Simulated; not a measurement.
# TaBe2 with a Ta vacancy: spectral function in the small cell's zone, part 2 of 3

How much of the parent's band structure survives the defect in TaBe2 with a Ta vacancy? Spin–orbit coupling is left out of the bands unless a step names it.

DFT, PBEsol, plane-wave PAW, default files, scalar-relativistic.

So far. Step 2 (The host crystal): At -2.9 GPa the cell is away from the equilibrium volume of this level: left free, it would shrink.

## Step 4: Effective bands

The supercell folds the bands of 4 small cells together. Projecting each state on the small cell's wave vectors undoes that and gives the initial-state part of what angle-resolved photoemission maps, without matrix elements.

Input file input.yaml:

```yaml
crystal:
  lattice:
    - [6.5117314684, 0.0, 0.0]
    - [0.0, 6.5117314684, 0.0]
    - [0.0, 0.0, 6.5117314684]
  atoms:
    - { symbol: Ta, position: [0.0, 0.0, 0.0] }
    - { symbol: Ta, position: [0.5, 0.5, 0.0] }
    - { symbol: Ta, position: [0.0, 0.5, 0.5] }
    - { symbol: Ta, position: [0.2664198235, 0.2335801765, 0.2664198235] }
    - { symbol: Ta, position: [0.7335801765, 0.7664198235, 0.2664198235] }
    - { symbol: Ta, position: [0.7335801765, 0.2335801765, 0.7335801765] }
    - { symbol: Ta, position: [0.2664198235, 0.7664198235, 0.7335801765] }
    - { symbol: Be, position: [0.6301748772, 0.612758257, 0.6301748772] }
    - { symbol: Be, position: [0.112758257, 0.1301748772, 0.6301748772] }
    - { symbol: Be, position: [0.1228207771, 0.6228207771, 0.1228207771] }
    - { symbol: Be, position: [0.6301748772, 0.1301748772, 0.112758257] }
    - { symbol: Be, position: [0.6301748772, 0.387241743, 0.3698251228] }
    - { symbol: Be, position: [0.112758257, 0.8698251228, 0.3698251228] }
    - { symbol: Be, position: [0.1228207771, 0.3771792229, 0.8771792229] }
    - { symbol: Be, position: [0.6301748772, 0.8698251228, 0.887241743] }
    - { symbol: Be, position: [0.3698251228, 0.387241743, 0.6301748772] }
    - { symbol: Be, position: [0.887241743, 0.8698251228, 0.6301748772] }
    - { symbol: Be, position: [0.8771792229, 0.3771792229, 0.1228207771] }
    - { symbol: Be, position: [0.3698251228, 0.8698251228, 0.112758257] }
    - { symbol: Be, position: [0.3698251228, 0.612758257, 0.3698251228] }
    - { symbol: Be, position: [0.887241743, 0.1301748772, 0.3698251228] }
    - { symbol: Be, position: [0.8771792229, 0.6228207771, 0.8771792229] }
    - { symbol: Be, position: [0.3698251228, 0.1301748772, 0.887241743] }
kpoints:
  mp_grid: { grid: [6, 6, 6] }
scf:
  occupations: { method: fermi_dirac, width: 0.05 }
  n_extra_bands: 24
hamiltonian:
  xc: pbesol
  pseudopotentials: { kind: paw }
output:
  forces: true
  stress: true
  dos:
    projected:
      site_lists:
        Ta1: [0, 1, 2]
        Ta4: [3, 4, 5, 6]
        Be8: [7, 8, 10, 11, 12, 14, 15, 16, 18, 19, 20, 22]
        Be10: [9, 13, 17, 21]
    de: 0.05
    e_range: [-30, 12]
    method: { smearing: { sigma: 0.1, scheme: gaussian } }
  eigenstates:
    kpoints:
      - [0.0, 0.0, 0.0]
      - [0.0, 0.1, 0.0]
      - [0.0, 0.2, 0.0]
      - [0.0, 0.3, 0.0]
      - [0.0, 0.4, 0.0]
      - [0.0, 0.5, 0.0]
      # [... 32 more points ...]
      - [0.25, 0.0, 0.0]
      - [0.125, 0.0, 0.0]
    e_range: [-9.0, 4.0]
    unfold: { supercell_matrix: [[-1, 1, 1], [1, -1, 1], [1, 1, -1]] }
  write_density: true
  write_potential: true
  elf: true
  volumetric_format: npy
```

Started as:

```sh
dft run input.yaml --threads 2 --pin off --max-ram 6144MiB --backend cpu --events-out ev --progress --plain --runs-dir out
```

Numbers of over 12 decimals in the logs are rounded to 6 here.

Log:

```text
[...]
Crystal: 23 atoms, lattice volume = 276.115 Å³
Basis set: ecut = 420 eV, 5449 PW (Γ), exchange–correlation on 90×90×90 points (8 copies of the dense FFT grid, shifted against one another)
Bands: 86, of which v1, the nominal top of the filled ones, is band 62 counted from 1 (61 counted from 0)
Symmetry: 24 space group operations
[...]
k-points: 20 of 216 (time reversal used)
[...]
SCF iter   1: F=—  HF=-70092.878652 eV  |F-HF|=—  |Δ(HF+E_count)|=         —  Δρ=6.07e-3  dr2=2.78e-1  ethr=1.77e-3  ⟨swp⟩=7.0  Hψ=7989  notcnv=0  defer=138
[...]
SCF iter   6: F=-70092.829103 eV  HF=-70092.829103 eV  |F-HF|=3.63e-8  |Δ(HF+E_count)|=   1.58e-7  Δρ=2.48e-6  dr2=5.72e-8  ethr=8.13e-11  ⟨swp⟩=19.0  Hψ=14600  notcnv=0
SCF 1 converged in 6 iterations: F = -70092.829103 eV  dr2 = 5.72e-8
[...]
NSCF: frozen V_eff on 40 k-points
SCF converged after 6 iterations
Free energy (F): -70092.829103 eV
[...]
Internal energy: -70092.715575 eV  (E = F + TS)
E sigma→0 (E₀):  -70092.772339 eV
Entropy (-TS):   -0.113528 eV (-4.936 meV/atom)
Fermi energy:    11.318165 eV
[...]
--- Forces (eV/Å), atoms counted from 1 ---
  atom   1  Ta    -0.00000000     0.00000000    -0.00000000
  atom   2  Ta     0.00000000    -0.00000000     0.00000000
  atom   3  Ta    -0.00000000     0.00000000     0.00000000
  atom   4  Ta    -0.00018965     0.00018965    -0.00018965
  atom   5  Ta     0.00018965    -0.00018965    -0.00018965
  atom   6  Ta     0.00018965     0.00018965     0.00018965
  atom   7  Ta    -0.00018965    -0.00018965     0.00018965
  atom   8  Be    -0.00127743    -0.00354198    -0.00127743
  atom   9  Be    -0.00354198    -0.00127743    -0.00127743
  atom  10  Be    -0.00237338    -0.00237338    -0.00237338
  atom  11  Be    -0.00127743    -0.00127743    -0.00354198
  atom  12  Be    -0.00127743     0.00354198     0.00127743
  atom  13  Be    -0.00354198     0.00127743     0.00127743
  atom  14  Be    -0.00237338     0.00237338     0.00237338
  atom  15  Be    -0.00127743     0.00127743     0.00354198
  atom  16  Be     0.00127743     0.00354198    -0.00127743
  atom  17  Be     0.00354198     0.00127743    -0.00127743
  atom  18  Be     0.00237338     0.00237338    -0.00237338
  atom  19  Be     0.00127743     0.00127743    -0.00354198
  atom  20  Be     0.00127743    -0.00354198     0.00127743
  atom  21  Be     0.00354198    -0.00127743     0.00127743
  atom  22  Be     0.00237338    -0.00237338     0.00237338
  atom  23  Be     0.00127743    -0.00127743     0.00354198
  max |Σ_I F_I| component: 2.91e-17 eV/Å
--- Stress (GPa, compression-positive) ---
       -8.054894       0.000000       0.000000
        0.000000      -8.054894       0.000000
        0.000000      -0.000000      -8.054894
  P = ⅓ Tr σ = -8.0549 GPa (-80.549 kbar)
--- Band table (eV; the first three rows and the last of 20) ---
  k-point 0: bands = [... 58 lower, 11.1519, 11.1519, 11.5158, 11.5158, 11.5158, 12.1741, 12.1741, 13.0271, ... 20 higher]
  k-point 1: bands = [... 58 lower, 11.0992, 11.0992, 11.5340, 11.5340, 11.7323, 12.0303, 12.3731, 12.7269, ... 20 higher]
  k-point 2: bands = [... 58 lower, 10.9719, 11.1268, 11.5368, 11.5368, 11.6603, 11.7555, 12.2519, 12.6412, ... 20 higher]
  k-point 19: bands = [... 58 lower, 10.5182, 10.8663, 10.8663, 10.8663, 10.9065, 11.3161, 11.3161, 13.0312, ... 20 higher]
```

Wall time 82 s (2 threads of Arm Neoverse V2, shared host); peak memory 1.1 GiB; 2.7 min of CPU time.

Numbers from this step:

- pressure: -8.055 GPa
- zero of energy: Fermi level
- share of occupied states in no projected shell: 0.1507 of the occupied states in the window
- DOS at the Fermi level: 13.98 states/eV/cell

A(k,E), total over k along the path and E. Zero: Fermi level.

Values in eV⁻¹, 12 rows by 16 columns, each cell a mean:
```
0.9 0.7 1.2 1.2 1.0 1.3 1.2 0.9 0.7 0.8 0.7 1.3 1.8 1.3 1.0 1.2
0.7 0.7 0.9 2.1 2.0 1.3 1.1 0.8 0.7 0.7 0.7 0.8 0.7 1.3 1.4 2.1
0.3 0.3 1.0 1.3 1.5 0.9 0.9 0.4 0.3 0.3 0.3 0.2 0.2 0.7 1.3 1.2
0.2 0.9 1.1 1.8 2.1 2.2 1.3 1.0 0.4 0.1 0.8 1.2 1.0 1.8 2.3 2.2
2.0 1.7 1.7 0.7 1.0 1.6 2.4 2.1 1.8 2.0 1.8 2.4 2.7 2.0 1.6 0.7
4.5 3.2 2.4 2.0 1.6 1.0 1.2 2.0 3.3 4.4 2.4 1.5 1.5 1.1 1.0 1.8
0.9 1.1 0.6 0.5 0.5 1.0 0.9 1.2 1.8 0.9 2.0 1.7 1.3 0.8 0.3 0.3
0.2 0.7 0.8 1.3 1.2 0.3 0.6 1.3 0.2 0.2 0.6 0.4 0.3 0.8 1.3 1.5
0.0 0.1 0.6 0.7 0.5 1.6 1.3 0.2 0.1 0.1 0.1 0.5 0.2 0.7 1.4 0.5
0.1 0.0 0.1 1.2 1.4 1.0 0.6 0.1 0.1 0.1 0.1 0.3 1.5 1.4 0.6 1.5
0.0 0.1 0.7 0.1 0.0 0.0 0.4 0.3 0.0 0.0 0.1 0.7 0.2 0.1 0.0 0.0
0.7 0.7 0.1 0.0 0.0 0.0 0.0 0.6 0.9 0.7 0.8 0.1 0.0 0.0 0.0 0.0
```
Columns: k along the path (Å⁻¹) from 0 to 4.33 (not evenly spaced); rows upwards: E (eV) from -8.7 to 3.7.

Peaks of A(k,E) at the labelled points: for each region the eleven nearest the zero at most, each over 6 % of that point's highest, and the highest may be left out; weight and spread sum the levels within three half widths or 0.3 eV, so near peaks share levels. Peaks of the spectral function, the first 40 of 62 rows:

| point | weight on | E (eV) | A (1/eV) | weight near the peak | rms spread of levels (eV) |
| --- | --- | --- | --- | --- | --- |
| Γ | total | -2.32 | 19.42 | 4.5 | 0.063 |
| Γ | total | -1.62 | 9.167 | 1.446 | 0 |
| Γ | total | -1.08 | 12.55 | 1.985 | 0 |
| Γ | total | 1.7 | 2.115 | 0.343 | 0.038 |
| Γ | total | 2.1 | 2.68 | 0.458 | 0.05 |
| Γ | total | 2.98 | 3.827 | 0.606 | 0 |
| Γ | total | 3.58 | 1.557 | 0.894 | 0.064 |
| X | total | -2.3 | 3.892 | 0.833 | 0.077 |
| X | total | -1.92 | 6.461 | 1.516 | 0.141 |
| X | total | -1.62 | 3.433 | 0.518 | 0 |
| X | total | -1.08 | 2.223 | 0.338 | 0 |
| X | total | -0.18 | 8.06 | 1.313 | 0.008 |
| X | total | 0.2 | 6.535 | 0.997 | 0 |
| X | total | 0.86 | 4.144 | 0.638 | 0 |
| X | total | 1.7 | 5.754 | 1.219 | 0.097 |
| X | total | 1.94 | 2.891 | 2.082 | 0.182 |
| X | total | 2.1 | 6.284 | 2.181 | 0.116 |
| X | total | 2.26 | 6.94 | 1.851 | 0.076 |
| U | total | -1.52 | 0.681 | 0.308 | 0.145 |
| U | total | -1.4 | 0.907 | 0.232 | 0.073 |
| U | total | -0.98 | 1.738 | 1.157 | 0.077 |
| U | total | -0.78 | 5.8 | 1.301 | 0.113 |
| U | total | -0.44 | 3.336 | 0.743 | 0.108 |
| U | total | -0.08 | 4.659 | 1.139 | 0.045 |
| U | total | -0.02 | 4.948 | 1.139 | 0.045 |
| U | total | 0.3 | 5.259 | 1.029 | 0.078 |
| U | total | 0.48 | 2.23 | 1.165 | 0.111 |
| U | total | 0.6 | 1.328 | 1.165 | 0.111 |
| U | total | 1.42 | 3.143 | 1.031 | 0.134 |
| K | total | -1.52 | 0.681 | 0.308 | 0.145 |
| K | total | -1.4 | 0.907 | 0.232 | 0.073 |
| K | total | -0.98 | 1.738 | 1.157 | 0.077 |
| K | total | -0.78 | 5.8 | 1.301 | 0.113 |
| K | total | -0.44 | 3.336 | 0.743 | 0.108 |
| K | total | -0.08 | 4.659 | 1.139 | 0.045 |
| K | total | -0.02 | 4.948 | 1.139 | 0.045 |
| K | total | 0.3 | 5.259 | 1.029 | 0.078 |
| K | total | 0.48 | 2.23 | 1.165 | 0.111 |
| K | total | 0.6 | 1.328 | 1.165 | 0.111 |
| K | total | 1.42 | 3.143 | 1.031 | 0.134 |

The DOS has structure finer than the step of the table below, so its rows give means over 1 eV, whole bins alone (the curve runs from -10.5 to 5.22 eV). Peaks (eV: height): total -2.3: 16.9, -0.8: 20.2, 2.6: 14.1, 4.2: 11.3; Ta 5d -2.2: 10.2, -0.8: 14.1, 2.6: 10.5, 4.1: 6.58; Be 2s -5.7: 4.18, -5.3: 4.40, -4.3: 3.02, -2.4: 2.84; Be 2p* -1.3: 2.90, -0.5: 3.18, 0.0: 3.14, 5.1: 2.96; Ta 6s -7.1: 1.45, -4.3: 2.28, -2.9: 1.34, -2.2: 1.45.

* holds the states left over by the projection beside any projected weight of its own, shared among the starred shells. Table of DOS by E, zero at the Fermi level; means over each step; values in states/eV/cell:

```csv
E (eV),total,Ta 5d,Be 2s,Be 2p*,Ta 6s,Ta 6p*
-9,0.165,4.7e-4,0.0914,7.2e-4,0.0720,7.9e-4
-8,1.65,0.0206,0.921,0.0103,0.676,0.0211
-7,2.77,0.155,1.57,0.0282,0.966,0.0557
-6,5.17,0.912,3.21,0.0954,0.829,0.127
-5,5.64,1.70,2.74,0.217,0.832,0.146
-4,6.80,2.49,1.92,0.422,1.74,0.225
-3,7.84,3.95,1.71,0.684,1.16,0.337
-2,12.9,7.60,1.87,1.69,0.930,0.787
-1,16.8,11.2,1.51,2.50,0.372,1.16
0,12.9,8.19,0.861,2.49,0.225,1.14
1,4.15,2.99,0.252,0.587,0.0631,0.260
2,8.39,6.12,0.514,1.01,0.293,0.449
3,11.1,7.79,0.601,1.63,0.400,0.720
4,8.62,4.92,0.482,1.84,0.573,0.809
```

This run's widths, added to any smearing of the DOS itself: Gaussian 0.1 eV, Lorentzian 0.05 eV. Intensity against binding energy, zero at the Fermi level; values in % of the maximum within 13 eV:

```
binding energy (eV)  21.2 eV   60 eV  1253.6 eV  1486.7 eV  8047.8 eV
                 -1    0.460   0.459      0.456      0.456      0.469
                  0     31.9    31.1       31.5       31.5       32.0
                  1     86.9    86.6       87.1       87.1       87.5
                  2     54.5    54.9       54.9       54.9       59.3
                  3     34.9    36.7       34.7       34.6       39.7
                  4     22.7    24.7       23.4       23.3       31.6
                  5     15.3    18.0       13.1       13.0       15.8
                  6     12.3    16.2       8.56       8.34       10.9
                  7     5.28    7.79       4.26       4.16       10.2
                  8     1.96    3.13       1.64       1.60       4.84
                  9    0.101   0.133     0.0894     0.0882      0.171
                 10   0.0495  0.0582     0.0454     0.0450     0.0642
```

Maxima picked by a test of local sharpness, so broad peaks and shoulders can be missing; peaks within 0.45 eV of a curve's cut are left out. Valence peaks, by row, the first 40 of 54 rows:

| photon energy (eV) | binding energy (eV) | height (% of the maximum within 13 eV) | main shell | its share (%) |
| --- | --- | --- | --- | --- |
| 21.2 | 7.05 | 5.588 | Be 2s | 74.29 |
| 21.2 | 5.7 | 18.86 | Ta 5d | 55.86 |
| 21.2 | 5.3 | 23.78 | Ta 5d | 64.36 |
| 21.2 | 4.85 | 17.81 | Ta 5d | 70.54 |
| 21.2 | 4.25 | 26.03 | Ta 5d | 75.7 |
| 21.2 | 3.75 | 23.42 | Ta 5d | 81.37 |
| 21.2 | 2.8 | 41.12 | Ta 5d | 86.64 |
| 21.2 | 2.25 | 74.37 | Ta 5d | 89.91 |
| 21.2 | 1.25 | 75.82 | Ta 5d | 91.29 |
| 21.2 | 0.75 | 100 | Ta 5d | 92.76 |
| 60 | 7.85 | 4.148 | Be 2s | 89.14 |
| 60 | 7.55 | 5.248 | Be 2s | 86.45 |
| 60 | 7.05 | 8.301 | Be 2s | 80.3 |
| 60 | 5.7 | 23.72 | Be 2s | 54.44 |
| 60 | 5.3 | 28.52 | Ta 5d | 53.51 |
| 60 | 4.85 | 20.72 | Ta 5d | 60.5 |
| 60 | 4.25 | 29.36 | Ta 5d | 66.93 |
| 60 | 3.75 | 25.41 | Ta 5d | 74.82 |
| 60 | 2.8 | 43.15 | Ta 5d | 82.35 |
| 60 | 2.25 | 75.76 | Ta 5d | 88.04 |
| 60 | 1.25 | 75.02 | Ta 5d | 92.04 |
| 60 | 0.75 | 100 | Ta 5d | 92.53 |
| 1254 | 7.05 | 4.475 | Ta 6s | 47.57 |
| 1254 | 5.7 | 14.49 | Ta 5d | 76.73 |
| 1254 | 5.3 | 19.01 | Ta 5d | 84.95 |
| 1254 | 4.85 | 16.22 | Ta 5d | 81.74 |
| 1254 | 4.2 | 25.7 | Ta 5d | 81.64 |
| 1254 | 3.75 | 23.53 | Ta 5d | 85.47 |
| 1254 | 2.8 | 40.72 | Ta 5d | 92.35 |
| 1254 | 2.2 | 74.75 | Ta 5d | 95.19 |
| 1254 | 0.75 | 100 | Ta 5d | 97.89 |
| 1487 | 7.05 | 4.37 | Ta 6s | 50.09 |
| 1487 | 5.7 | 14.22 | Ta 5d | 78.25 |
| 1487 | 5.3 | 18.73 | Ta 5d | 86.3 |
| 1487 | 4.85 | 16.09 | Ta 5d | 82.47 |
| 1487 | 4.2 | 25.61 | Ta 5d | 82.01 |
| 1487 | 3.75 | 23.48 | Ta 5d | 85.73 |
| 1487 | 2.8 | 40.65 | Ta 5d | 92.6 |
| 1487 | 2.2 | 74.74 | Ta 5d | 95.3 |
| 1487 | 0.75 | 100 | Ta 5d | 97.99 |

Shapes are the site's partial DOS without matrix elements, which overweights lines from ligand s bands. The intensity, Ta L-beta5 by emission energy less the core level's binding energy, zero at the Fermi level; read off at these points:

```
emission energy less the core level's binding energy (eV)  intensity, Ta L-beta5 (% of the unpolarised maximum)
                                                   -10.25                                                  11.2
                                                   -10.00                                                  11.9
                                                    -9.75                                                  12.7
                                                    -9.50                                                  13.6
                                                    -9.25                                                  14.6
                                                    -9.00                                                  15.6
                                                    -8.75                                                  16.8
                                                    -8.50                                                  18.1
                                                    -8.25                                                  19.6
                                                    -8.00                                                  21.1
                                                    -7.75                                                  22.9
                                                    -7.50                                                  24.8
                                                    -7.25                                                  26.9
                                                    -7.00                                                  29.2
                                                    -6.75                                                  31.7
                                                    -6.50                                                  34.3
                                                    -6.25                                                  37.2
                                                    -6.00                                                  40.2
                                                    -5.75                                                  43.4
                                                    -5.50                                                  46.7
                                                    -5.25                                                  50.2
                                                    -5.00                                                  53.8
                                                    -4.75                                                  57.6
                                                    -4.50                                                  61.5
                                                    -4.25                                                  65.6
                                                    -4.00                                                  69.7
                                                    -3.75                                                  73.9
                                                    -3.50                                                  78.1
                                                    -3.25                                                  82.3
                                                    -3.00                                                  86.2
                                                    -2.75                                                  90.0
                                                    -2.50                                                  93.3
                                                    -2.25                                                  96.1
                                                    -2.00                                                  98.2
                                                    -1.75                                                  99.6
                                                    -1.50                                                 100.0
                                                    -1.25                                                  99.4
                                                    -1.00                                                  97.8
                                                    -0.75                                                  95.1
                                                    -0.50                                                  91.5
                                                    -0.25                                                  87.1
                                                     0.00                                                  82.0
                                                     0.25                                                  76.5
                                                     0.50                                                  70.7
                                                     0.75                                                  65.0
                                                     1.00                                                  59.4
                                                     1.25                                                  54.2
```

Sums over each group's atoms; left-over states aren't shared out by site. Site centres, by row:

```
group  element  shell  occupied states  centre of occupied part (eV)  centre up to the window's top (eV)
  Ta1       Ta     6s            3.276                        -4.633                              -3.053
  Ta1       Ta     5d            14.09                        -2.032                              0.1093
  Ta4       Ta     6s            4.425                        -4.427                              -2.873
  Ta4       Ta     5d            18.66                        -1.898                              0.1515
  Be8       Be     2s            12.12                        -4.301                              -3.393
 Be10       Be     2s             3.92                        -4.648                              -3.311
```

Window up to 5.2 eV. Shell moments, by row:

| element | shell | occupied states an atom | centre of occupied part (eV) | rms width of occupied part (eV) | centre up to the window's top (eV) | rms width up to the window's top (eV) |
| --- | --- | --- | --- | --- | --- | --- |
| Be | 2s | 1.002 | -4.386 | 2.149 | -3.372 | 3.243 |
| Ta | 6s | 1.1 | -4.515 | 2.063 | -2.949 | 3.704 |
| Ta | 6p* | 0.4994 | -1.946 | 1.693 | 0.5936 | 3.002 |
| Ta | 5d | 4.677 | -1.955 | 1.519 | 0.1337 | 2.694 |
| Be | 2p* | 0.4391 | -1.677 | 1.374 | 0.8707 | 2.809 |

Shapes are the site's partial DOS without matrix elements, which overweights lines from ligand s bands. Emission peaks, by row:

```csv
line,energy (eV),height (%)
Ta L-beta5,-1.5,100
```

(Part 2 of 3 ends here.)

[Logs are printed without paths, hosts, clocks, repeated set-up lines and the standing remarks that a program may print on its own settings, such as how far it seeks lower states.]

[Hosts, paths, dates, database ids (printed as entryN), source tags and the programs' standing remarks are cut or masked in the printed files.]

[Maps of the electrostatic potential energy from the program leave out the sawtooth potential of an applied field or a dipole correction, so their vacuum need not be flat; work functions include it.]
